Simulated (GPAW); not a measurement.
# Energy-loss spectra of BaTiO3 at finite momentum

What would EELS show for BaTiO3 at finite q? The cell comes from an older database entry, whose edges can differ from later determinations, mostly by under a per cent.

Calculated with GPAW 26.7.0; DFT, LDA, plane-wave PAW (GPAW data sets), scalar-relativistic, RPA, finite momentum transfer.

The database entry behind the starting cell differs from later determinations by our own check (c/a about 0.6 % short), so it need not match the best structure at ambient conditions.

## (1) Set-up

The structure is tetragonal, space group P4mm (No. 99). Conventional cell: a = 4.000 Å, b = 4.000 Å, c = 4.018 Å, α = 90.00°, β = 90.00°, γ = 90.00°. Ba has 12 O at 2.79 to 2.88 Å nearest. Ti has 6 O at 1.89 to 2.13 Å nearest. O has 2 Ti at 2.00 Å and 4 Ba at 2.79 to 2.88 Å nearest. Nearest to O lie 2 Ti at 1.89 to 2.13 Å and 4 Ba at 2.83 Å. Farther neighbours and most contacts between anions are not listed.

As a file:

```cif
data_structure
_symmetry_space_group_name_H-M 'P 1'
_symmetry_Int_Tables_number 1
_cell_length_a 3.9998
_cell_length_b 3.9998
_cell_length_c 4.0180
_cell_angle_alpha 90.000
_cell_angle_beta 90.000
_cell_angle_gamma 90.000
_cell_volume 64.28
loop_
_atom_site_label
_atom_site_type_symbol
_atom_site_fract_x
_atom_site_fract_y
_atom_site_fract_z
_atom_site_occupancy
Ba1 Ba 0.00000 0.00000 0.00000 1
Ti2 Ti 0.50000 0.50000 0.49000 1
O3 O 0.00000 0.50000 0.51700 1
O4 O 0.50000 0.00000 0.51700 1
O5 O 0.50000 0.50000 0.01900 1
```

## (2) Bands for the response

At the fixed density, many empty bands are solved on the mesh of the response, since the spectrum sums over them.

This step: DFT, LDA, plane-wave PAW (GPAW data sets), scalar-relativistic, bands at fixed density (GPAW 26.7.0).

The input, nscf.py:

```python
from ase.dft.bandgap import bandgap
from gpaw import GPAW, FermiDirac

calc = GPAW('gs.gpw').fixed_density(kpts={'size': (8, 8, 8), 'gamma': True}, nbands=74, convergence={'bands': 68},
                                    occupations=FermiDirac(0.001), txt='nscf.txt')
print('gap (eV)', bandgap(calc, output=None)[0])
print('direct gap (eV)', bandgap(calc, direct=True, output=None)[0])
print('top band over the Fermi level (eV)', min(calc.get_eigenvalues(kpt=k)[67] for k in range(len(calc.get_ibz_k_points()))) - calc.get_fermi_level())
calc.write('full.gpw', mode='all')
```

Run with:

```bash
OMP_NUM_THREADS=1 python nscf.py
```

Numbers of over 12 decimals in the logs are rounded to 6 here.

What it wrote:

```text
Diagonalizing LCAO Hamiltonian
Converting LCAO to pw mode
convergence criteria:
- Maximum integral of absolute [eigenst]ate change: 4e-08 eV^2 / valence electron
maximum number of iterations: 150

SCF iterations
|iter     |      energy | eigst |  dens |
|iter:   1||             | +3.53 |       |
|iter:   2||             | +2.37 |       |
|iter:   3||             | +1.30 |       |
[...]
|iter:  17||             | -6.81 |       |
|iter:  18||             | -7.24 |       |
|iter:  19||             | -7.60c|       |
SCF steps: 19
  __  _  _
 | _ |_)|_||  |
 |__||  | ||/\| - 26.7.0

Versions:
  Python: 3.12.14
  ASE:    3.29.0
  Numpy:  2.5.5
  Scipy:  1.18.1
  Libxc:  7.0.0

Input parameters:
  mode=PW(ecut=500.0),
  convergence={'bands': 68},
  gpts=array([21, 21, 21]),
  kpts=MonkhorstPack(size=(8, 8, 8), gamma=True),
  maxiter=150,
  nbands=74,
  occupations=Occupations(name='fermi-dirac', width=0.001, fixmagmom=False),
  parallel={},
  xc=XC(name='LDA')

--- standard output ---
gap (eV) 1.722866
direct gap (eV) 2.002458
top band over the Fermi level (eV) 37.677172
```

Elapsed: 4.3 min, on 1 thread of Arm Neoverse V2, shared host; peak memory 0.34 GiB.

This step gave:

| Quantity | Value |
| --- | --- |
| gap on the k-mesh | 1.723 eV |
| direct gap on the mesh | 2.002 eV |

## (3) Loss at finite momentum

At finite momentum transfer the loss function −Im 1/ε shows plasmons and single-particle transitions.

This step: DFT, LDA, plane-wave PAW (GPAW data sets), scalar-relativistic, RPA, finite momentum transfer (GPAW 26.7.0).

The input, eels.py:

```python
import numpy as np
from gpaw.response.df import DielectricFunction

df = DielectricFunction('full.gpw', frequencies={'type': 'nonlinear', 'domega0': 0.03, 'omega2': 8},
                        ecut=50,
                        eta=0.15,
                        nbands=68,
                        txt='df.txt')
for i, q_c in enumerate([[0.1250000000, 0.0000000000, 0.0000000000], [0.2500000000, 0.0000000000, 0.0000000000], [0.3750000000, 0.0000000000, 0.0000000000]]):
    df.get_eels_spectrum(xc='RPA', q_c=np.array(q_c), filename=f'eels_{i}.csv')
```

Run with:

```bash
OMP_NUM_THREADS=1 python eels.py
```

What it wrote:

```text
Using integrator: PointIntegrator
NonLinearFrequencyDescriptor(from 0.000 to 99.342 eV, 540 points)
Nonperiodic BCs:  [False False False]
Using integrator: PointIntegrator
NonLinearFrequencyDescriptor(from 0.000 to 99.342 eV, 540 points)
Nonperiodic BCs:  [False False False]

Calculating chi0 body with:
    Ground state adapter containing:
    Number of spins: 1
    Number of kpoints: 512
    Number of irreducible kpoints: 75
    Number of completely occupied states: 20
    Number of partially occupied states: 20

    Linear response parametrization:
    q_c: [0.125, 0.0, 0.0]
    Number of frequency points: 540
    Planewave cutoff: 50.0
    Number of bands: 68
    Number of planewaves: 53
    Broadening (eta): 0.15

Integrating chi0 body.

Symmetries of q_c:
    Direct symmetries (Uq -> q): 2
    Indirect symmetries (TUq -> q): 2
In total 4 allowed symmetries.

200 groups of equivalent kpoints. 60.9375% reduction.

Integral kind: spectral function
```

Wall time 94 s (1 thread); peak memory 0.36 GiB.

Numbers from this step:

* centre of weight of the strongest loss peak in the window: 27.26 eV

The loss function −Im 1/ε(q,E) has structure finer than the step of the table below, so its rows give means over 1 eV, whole bins alone (the curve runs from 0 to 36 eV). Peaks (eV: height): q = 0.20 Å⁻¹ 13.1: 0.941, 26.4: 2.24, 28.9: 1.69; q = 0.39 Å⁻¹ 13.0: 0.868, 26.4: 1.99, 28.9: 1.63; q = 0.59 Å⁻¹ 13.1: 0.812, 24.2: 1.18, 26.4: 1.65, 28.9: 1.45.

The momentum lies along (1.00, 0.00, 0.00). The loss function −Im 1/ε(q,E) by energy loss; means over each step:

```tsv
energy loss (eV)	q = 0.20 Å⁻¹	q = 0.39 Å⁻¹	q = 0.59 Å⁻¹
1	0.00198	0.00170	0.00145
2	0.00966	0.00584	0.00403
3	0.0402	0.0317	0.0229
4	0.0992	0.109	0.102
5	0.176	0.164	0.141
6	0.135	0.120	0.112
7	0.135	0.0853	0.0783
8	0.159	0.129	0.0886
9	0.216	0.182	0.141
10	0.262	0.253	0.220
11	0.349	0.336	0.319
12	0.557	0.540	0.494
13	0.870	0.829	0.772
14	0.560	0.542	0.491
15	0.412	0.382	0.328
16	0.367	0.368	0.345
17	0.366	0.314	0.259
18	0.383	0.370	0.336
19	0.381	0.385	0.368
20	0.298	0.303	0.311
21	0.303	0.287	0.285
22	0.416	0.440	0.481
23	0.593	0.643	0.686
24	1.18	1.14	1.07
25	1.27	1.18	1.07
26	1.66	1.60	1.42
27	1.56	1.39	1.19
28	1.31	1.24	1.12
29	1.57	1.49	1.36
30	1.21	1.22	1.19
31	1.21	1.21	1.19
32	1.05	1.09	1.11
33	0.897	0.930	0.950
34	0.775	0.810	0.862
35	0.621	0.625	0.705
```

## (4) Results

```json
{"centre of weight of the strongest loss peak in the window (loss at finite momentum, q = 0.20 per Å)": "27.3 eV"}
```

What this shows: At q = 0.20 Å⁻¹ the loss function has distinct maxima near 24.2 eV, 26.5 eV, 28.8 eV and 30.8 eV. Heights and fine structure depend on the k-mesh and the broadening typed. Spin-orbit coupling is left out although heavy atoms are present. The window ends at 36 eV, and stronger loss can lie above it. Excitons are missing, and the LDA gap sets the onset of loss too low as a rule.

[Machine, clock and banner lines and Python warnings are left out of the logs.]

[Logs are printed without paths, hosts, clocks, repeated set-up lines and the standing remarks that a program may print on its own settings, such as how far it seeks lower states.]

[Hosts, paths, dates, database ids (printed as entryN), source tags and the programs' standing remarks are cut or masked in the printed files.]
